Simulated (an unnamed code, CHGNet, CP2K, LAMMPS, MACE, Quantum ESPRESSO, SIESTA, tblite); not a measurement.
# SIESTA runs on Na+ PF6- in dimethyl sulfoxide and ethylene carbonate at 300 K (96 atoms)

Wanted: SIESTA inputs and outputs for Na+ PF6- in dimethyl sulfoxide and ethylene carbonate at 300 K (96 atoms), checked against a plane-wave reference.

Method: the method is named at each step, in SIESTA 5.4.2.

## Step 1: The structure

The cell holds 96 atoms: 19 C, 5 S, 14 O, 42 H, 2 P, 12 F and 2 Na. Its edges and angles: a = 10.520 Å, b = 10.520 Å, c = 10.520 Å, α = 90.0°, β = 90.0°, γ = 90.0°. 5 dimethyl sulfoxide, 3 ethylene carbonate, 2 Na+, 2 PF6- placed at random, at 1.41 g/cm³; overlaps pushed apart, then 10 ps at 550 K with stiff harmonic cages for PF6 and BF4 with UFF radii; Joung-Cheatham ions (J. Phys. Chem. B 112, 9020 (2008)); MMFF94 bonds, angles, torsions, charges and radii (Halgren, J. Comput. Chem. 17, 490 (1996)) in harmonic and 12-6 forms; charges of ions scaled by 0.8. Snapshot after 30 ps at 300 K and fixed volume.

The yardstick, on the same geometry:

| Item | Value |
| --- | --- |
| method | Kohn-Sham DFT, PBE, PAW, plane waves (unnamed code); cutoff 420 eV, Γ point, fermi-dirac smearing of 0.05 eV; PAW set soft_2 |
| r.m.s. force component | 1.014 eV/Å |
| longest force | 5.086 eV/Å |
| pressure | 3.295 GPa |
| gap (highest filled to lowest empty level) | 4.07 eV |
| SCF cycles | 10 |
| time | 11 s on 4 threads of Arm Neoverse V2, shared host |
| CPU time | 39 s |

## Step 2: PBE, DZP, shift 0.01 Ry, mesh 500 Ry

Method: Kohn-Sham DFT, PBE, PseudoDojo 0.4.1 norm-conserving pseudopotentials (converted to PSML), numerical atomic orbitals (DZP), diagonalisation.

The .psml files are PseudoDojo norm-conserving potentials that we converted to this format, checked against plane waves on the same files for H, C, O, Si, Ge and Ca alone.

input.fdf

```
SystemLabel cell
NumberOfAtoms 96
NumberOfSpecies 7
%block ChemicalSpeciesLabel
  1 6 C
  2 16 S
  3 8 O
  4 1 H
  5 15 P
  6 9 F
  7 11 Na
%endblock ChemicalSpeciesLabel
LatticeConstant 1.0 Ang
%block LatticeVectors
  10.52015 0.00000 0.00000
  0.00000 10.52015 0.00000
  0.00000 0.00000 10.52015
%endblock LatticeVectors
PAO.BasisSize DZP
PAO.EnergyShift 0.01 Ry
XC.Functional GGA
XC.Authors PBE
MeshCutoff 500 Ry
%block kgrid_Monkhorst_Pack
  1 0 0 0.0
  0 1 0 0.0
  0 0 1 0.0
%endblock kgrid_Monkhorst_Pack
SolutionMethod diagon
OccupationFunction FD
ElectronicTemperature 580 K
SCF.Mixer.Method Pulay
SCF.Mixer.Weight 0.15
SCF.Mixer.History 8
SCF.Mix Hamiltonian
MaxSCFIterations 300
SCF.DM.Tolerance 1e-04
SCF.H.Tolerance 1.0e-3 eV
WriteForces T
Write.HirshfeldPop T
Write.VoronoiPop T
Write.DM F
Write.H F
XML.Write F
AtomicCoordinatesFormat Fractional
%block AtomicCoordinatesAndAtomicSpecies
  0.69628 0.12049 0.44043 1
  0.69819 0.10108 0.27442 2
  0.72016 0.92598 0.29003 1
  0.56883 0.12656 0.21494 3
  0.63307 0.20178 0.47494 4
  0.66107 0.02795 0.48058 4
  0.79501 0.12840 0.48072 4
  0.81044 0.90070 0.33386 4
  0.75431 0.88425 0.19940 4
  0.64336 0.87424 0.33758 4
  0.36940 0.22763 0.54975 1
  0.27961 0.35596 0.62988 2
  0.16987 0.24964 0.71371 1
  0.35876 0.43092 0.72417 3
  0.36509 0.24205 0.44336 4
  0.46533 0.23191 0.57965 4
  0.31760 0.13478 0.55984 4
  0.12547 0.29726 0.79507 4
  0.21150 0.16144 0.75195 4
  0.09489 0.23504 0.64330 4
  0.31183 0.26158 0.14613 1
  0.20185 0.39766 0.11662 2
  0.20044 0.44622 0.28652 1
  0.26959 0.49762 0.04005 3
  0.26329 0.20054 0.21617 4
  0.32990 0.21875 0.05411 4
  0.39388 0.28896 0.18959 4
  0.13981 0.38552 0.34168 4
  0.15924 0.54280 0.27945 4
  0.29843 0.45413 0.32189 4
  0.08238 0.72684 0.93277 1
  0.95779 0.77456 0.04433 2
  0.99687 0.94797 0.03432 1
  0.82926 0.74656 0.99720 3
  0.17177 0.76368 0.96301 4
  0.08652 0.62429 0.93382 4
  0.06027 0.75521 0.83534 4
  0.91120 0.00320 0.07821 4
  0.00797 0.98052 0.93829 4
  0.09287 0.94516 0.09034 4
  0.39286 0.95436 0.05761 1
  0.49775 0.82900 0.10256 2
  0.38791 0.76753 0.22659 1
  0.49846 0.73886 0.99284 3
  0.34192 0.99972 0.13713 4
  0.44480 0.02626 0.99981 4
  0.31625 0.92252 0.00185 4
  0.34135 0.84229 0.27246 4
  0.43922 0.71498 0.29793 4
  0.32471 0.71236 0.17567 4
  0.10042 0.10291 0.35463 3
  0.07372 0.01088 0.41751 1
  0.00364 0.00856 0.52428 3
  0.02699 0.88710 0.57298 1
  0.06554 0.80846 0.46052 1
  0.11190 0.89368 0.37829 3
[... 36 atom lines left out ...]
  0.54598 0.82449 0.57691 6
  0.40481 0.67896 0.52602 6
  0.38092 0.56940 0.87552 7
  0.70960 0.73817 0.82466 7
%endblock AtomicCoordinatesAndAtomicSpecies
```

Command:

```bash
OMP_NUM_THREADS=1 mpirun -np 2 siesta < input.fdf > output.txt
```

Output:

```text
Version         : 5.4.2
reinit: System Name:
reinit: System Label: cell
initatom: Reading input for the pseudopotentials and atomic orbitals ----------
Species number:   1 Atomic number:    6 Label: C
Species number:   2 Atomic number:   16 Label: S
Species number:   3 Atomic number:    8 Label: O
Species number:   4 Atomic number:    1 Label: H
Species number:   5 Atomic number:   15 Label: P
Species number:   6 Atomic number:    9 Label: F
Species number:   7 Atomic number:   11 Label: Na
Ground state valence configuration (from tables):   2s02  2p02  3d00  4f00
Ground state valence configuration (from tables):   3s02  3p04  3d00  4f00
Ground state valence configuration (from tables):   2s02  2p04  3d00  4f00
Ground state valence configuration (from tables):   1s01  2p00  3d00  4f00
Ground state valence configuration (from tables):   3s02  3p03  3d00  4f00
Ground state valence configuration (from tables):   2s02  2p05  3d00  4f00
Ground state valence configuration (from tables):   3s01  3p00  3d00  4f00
---- Processing specs for species: C
GGA--PBE XC_GGA_X_PBE--XC_GGA_C_PBE pb
---- Processing specs for species: S
GGA--PBE XC_GGA_X_PBE--XC_GGA_C_PBE pb
---- Processing specs for species: O
GGA--PBE XC_GGA_X_PBE--XC_GGA_C_PBE pb
---- Processing specs for species: H
GGA--PBE XC_GGA_X_PBE--XC_GGA_C_PBE pb
---- Processing specs for species: P
GGA--PBE XC_GGA_X_PBE--XC_GGA_C_PBE pb
---- Processing specs for species: F
GGA--PBE XC_GGA_X_PBE--XC_GGA_C_PBE pb
---- Processing specs for species: Na
GGA--PBE XC_GGA_X_PBE--XC_GGA_C_PBE pb
Semicore shell(s) with  8 electrons included in the valence for Na
Semicore shell(s): 2s 2p
Fallback to non-perturbative polarization scheme for Na
Please see the manual if this is not desired in principle
C pseudopotential only contains V_ls up to l=1 -- lmxkb reset.
S pseudopotential only contains V_ls up to l=2 -- lmxkb reset.
O pseudopotential only contains V_ls up to l=2 -- lmxkb reset.
[... lines left out ...]
Total number of electrons:   344.000000
[... lines left out ...]
new_DM -- step:     1
Initializing Density Matrix...
Attempting to read DM from file... Failed...
DM filled with atomic data:
InitMesh: MESH = 144 x 144 x 144 = 2985984
InitMesh: Mesh cutoff (required, used) =   500.000   517.825 Ry
stepf: Fermi-Dirac step function
        iscf     Eharris(eV)        E_KS(eV)     FreeEng(eV)     dDmax    Ef(eV) dHmax(eV)
   scf:    1   -22394.632588   -22445.894115   -22445.894115  1.923926 -3.221052  7.713580
   scf:    2   -22487.074695   -22468.388763   -22468.388763  0.062787 -3.398034  4.332737
   scf:    3   -22484.969806   -22480.705734   -22480.705734  0.079910 -3.863385  1.877186
[...]
scf:   11   -22481.421403   -22481.421410   -22481.421410  0.000269 -3.216459  0.005992
   scf:   12   -22481.421415   -22481.421413   -22481.421413  0.000082 -3.215864  0.000961
SCF Convergence by DM+H criterion
max |DM_out - DM_in|         :     0.0000822930
max |H_out - H_in|      (eV) :     0.0009606760
SCF cycle converged after 12 iterations
Using DM_out to compute the final energy and forces
siesta: E_KS(eV) =           -22481.4214
siesta: E_KS - E_eggbox =    -22481.4214
siesta: Atomic forces (eV/Ang):
     1   -0.771070   -0.183820    2.289195
     2    1.014983   -0.829704   -1.358224
     3    1.059677    0.347450   -1.170111
[...]
95    0.297701    0.272653    0.129557
    96   -0.538168   -0.800510   -0.203208
----------------------------------------
   Tot    0.007250   -0.032217    0.015227
----------------------------------------
   Max    4.590230
   Res    1.186090    sqrt( Sum f_i^2 / 3N )
----------------------------------------
   Max    4.590230    constrained
Stress tensor Voigt[x,y,z,yz,xz,xy] (kbar):      -43.31      -42.37      -51.11       -3.26      -11.58       -9.25
(Free)E + p*V (eV/cell)   -22448.2863
Target enthalpy (eV/cell)   -22481.4214
siesta: Program's energy decomposition (eV):
siesta: Ebs     =     -5219.438878
siesta: Eions   =     35378.239058
siesta: Ena     =      6882.688145
siesta: Ekin    =     14580.218754
siesta: Enl     =     -2624.030747
siesta: DEna    =      -111.880883
siesta: DUscf   =        28.872686
siesta: Ex      =     -5458.748659
siesta: Ec      =      -400.301652
siesta: Exc     =     -5859.050312
siesta: Eharris =    -22481.421415
siesta: Etot    =    -22481.421413
siesta: FreeEng =    -22481.421413
siesta: Final energy (eV):
siesta:  Band Struct. =   -5219.438878
siesta:       Kinetic =   14580.218754
siesta:       Hartree =   13703.848591
siesta:         Exch. =   -5458.748659
siesta:         Corr. =    -400.301652
siesta:   Exch.-corr. =   -5859.050312
siesta:  Ion-electron =  -40611.765390
siesta:       Ion-ion =   -4294.673056
siesta:         Total =  -22481.421413
siesta:         Fermi =      -3.215864
siesta: Stress tensor (static) (eV/Ang**3):
siesta:    -0.027035   -0.005774   -0.007228
siesta:    -0.005774   -0.026443   -0.002037
siesta:    -0.007227   -0.002037   -0.031900
siesta: Cell volume =       1164.302410 Ang**3
siesta: Pressure (static):
siesta:                Solid            Molecule  Units
siesta:           0.00030996          0.00020524  Ry/Bohr**3
siesta:           0.02845916          0.01884407  eV/Ang**3
siesta:          45.59660004         30.19153218  kBar
    Orbital volume contribution        =          27.865519 eV
    (Free)E + p_basis*V_orbitals       =      -22453.555894 eV
    (Free)Eharris+ p_basis*V_orbitals  =      -22453.555896 eV
Hirshfeld Atomic Populations:
Atom #   charge [q] valence [e]  Species
     1    -0.092212    4.092212  C
     2     0.293327    5.706673  S
     3    -0.103268    4.103268  C
     4    -0.288915    6.288915  O
     5     0.036192    0.963808  H
     6     0.023622    0.976378  H
     7     0.031440    0.968560  H
[...]
11    -0.084819    4.084819  C
    12     0.340451    5.659549  S
[...]
14    -0.259364    6.259364  O
[...]
22     0.320252    5.679748  S
[...]
24    -0.250709    6.250709  O
[...]
81     0.380171    4.619829  P
    82    -0.152923    7.152923  F
    83    -0.150496    7.150496  F
    84    -0.139025    7.139025  F
[...]
88     0.390300    4.609700  P
[...]
95     0.188217    8.811783  Na
    96     0.250116    8.749884  Na
--------------------
 Total     0.000013
Voronoi Atomic Populations:
Atom #   charge [q] valence [e]  Species
[...]
32     0.316725    5.683275  S
[...]
42     0.365166    5.634834  S
[...]
73    -0.050186    6.050186  O
    74     0.058290    3.941710  C
    75     0.057465    3.942535  C
    76    -0.050459    6.050459  O
[...]
79     0.005519    0.994481  H
    80     0.023295    0.976705  H
    81     0.492644    4.507356  P
[...]
88     0.493572    4.506428  P
[...]
93    -0.177447    7.177447  F
    94    -0.184367    7.184367  F
    95     0.163935    8.836065  Na
    96     0.225173    8.774827  Na
--------------------
 Total     0.000014
```

Banners, paths, timers and routine set-up lines are dropped from the logs unmarked, and long logs keep their key lines alone; longer cuts are marked.

Against the reference:

- r.m.s. force component: 1.186 eV/Å
- r.m.s. difference of force components: 411 meV/Å
- longest difference of force vectors: 1255 meV/Å
- force difference over r.m.s. force: 40.53 %
- slope of forces against the reference's: 1.102
- correlation of force components: 0.9421
- gap (highest filled to lowest empty level): 4.102 eV
- gap difference: 0.0327 eV
- pressure: 4.56 GPa
- pressure difference: 1.265 GPa

This run lies far from the reference in forces at the same functional.

Length of the force difference by element (eV/Å):

| element | atoms | mean | most |
| --- | --- | --- | --- |
| C | 19 | 0.52 | 0.74 |
| F | 12 | 0.73 | 0.92 |
| H | 42 | 0.72 | 1.2 |
| Na | 2 | 0.19 | 0.26 |
| O | 14 | 0.82 | 1.3 |
| P | 2 | 0.25 | 0.33 |
| S | 5 | 0.78 | 0.91 |

Levels nearest the highest filled one (eV from it): -1.74, -1.63, -1.53, -1.41, -1.39, -1.31, -1.14, -0.49, -0.34, -0.20, -0.02, 0.00, 4.10, 4.56, 4.68, 4.72, 4.76, 4.89, 4.93, 5.00, 5.12, 5.20, 5.30, 5.33.

The surroundings of P81, one of the 2 P atoms, nearest first, numbered as they follow in the input and with coordinates relative to it.

| atom | x | y | z | distance (Å) | bonds | Hirshfeld charge (e) | Fx | Fy | Fz (eV/Å) |
| --- | --- | --- | --- | --- | --- | --- | --- | --- | --- |
| P81 | 0.00 | 0.00 | 0.00 | 0.00 | 6 | 0.38 | 0.14 | 0.16 | 0.41 |
| F86 | 0.45 | -1.24 | 0.91 | 1.60 | 1 | -0.17 | 0.35 | -1.45 | 1.04 |
| F87 | 1.37 | -0.14 | -0.82 | 1.60 | 1 | -0.15 | 0.77 | -0.22 | -1.63 |
| F84 | -1.29 | 0.24 | 0.94 | 1.61 | 1 | -0.14 | -1.75 | 0.28 | 0.92 |
| F85 | -0.85 | -1.04 | -0.91 | 1.62 | 1 | -0.15 | -0.41 | -0.66 | -1.12 |
| F82 | 0.80 | 0.99 | 1.01 | 1.62 | 1 | -0.15 | 0.50 | 1.68 | 0.62 |
| F83 | -0.53 | 1.22 | -0.99 | 1.66 | 1 | -0.15 | 0.31 | 0.40 | -0.06 |
| H77 | -2.36 | 0.57 | -2.38 | 3.40 | 1 | 0.03 | 0.01 | 1.30 | 1.38 |
| H70 | -2.37 | -2.39 | 1.12 | 3.55 | 1 | 0.03 | 0.10 | -0.56 | 0.10 |

Forces lie 41 % from the reference's.

(Part 1 of 2 ends here.)

[Also dropped from logs without a mark: logging warnings of Python, and SIESTA's first energy breakdown and zero terms.]

[Logs are printed without paths, hosts, clocks, repeated set-up lines and the standing remarks that a program may print on its own settings, such as how far it seeks lower states.]

[Hosts, paths, dates, database ids (printed as entryN), source tags and the programs' standing remarks are cut or masked in the printed files.]

[The MMFF94 radii named for the starting cell were scaled by 0.96; in molecules described by MMFF94, hydrogen bound to N, O or S took a small fixed 12-6 site in their place.]

[This study's Quantum ESPRESSO runs used version 7.5.]
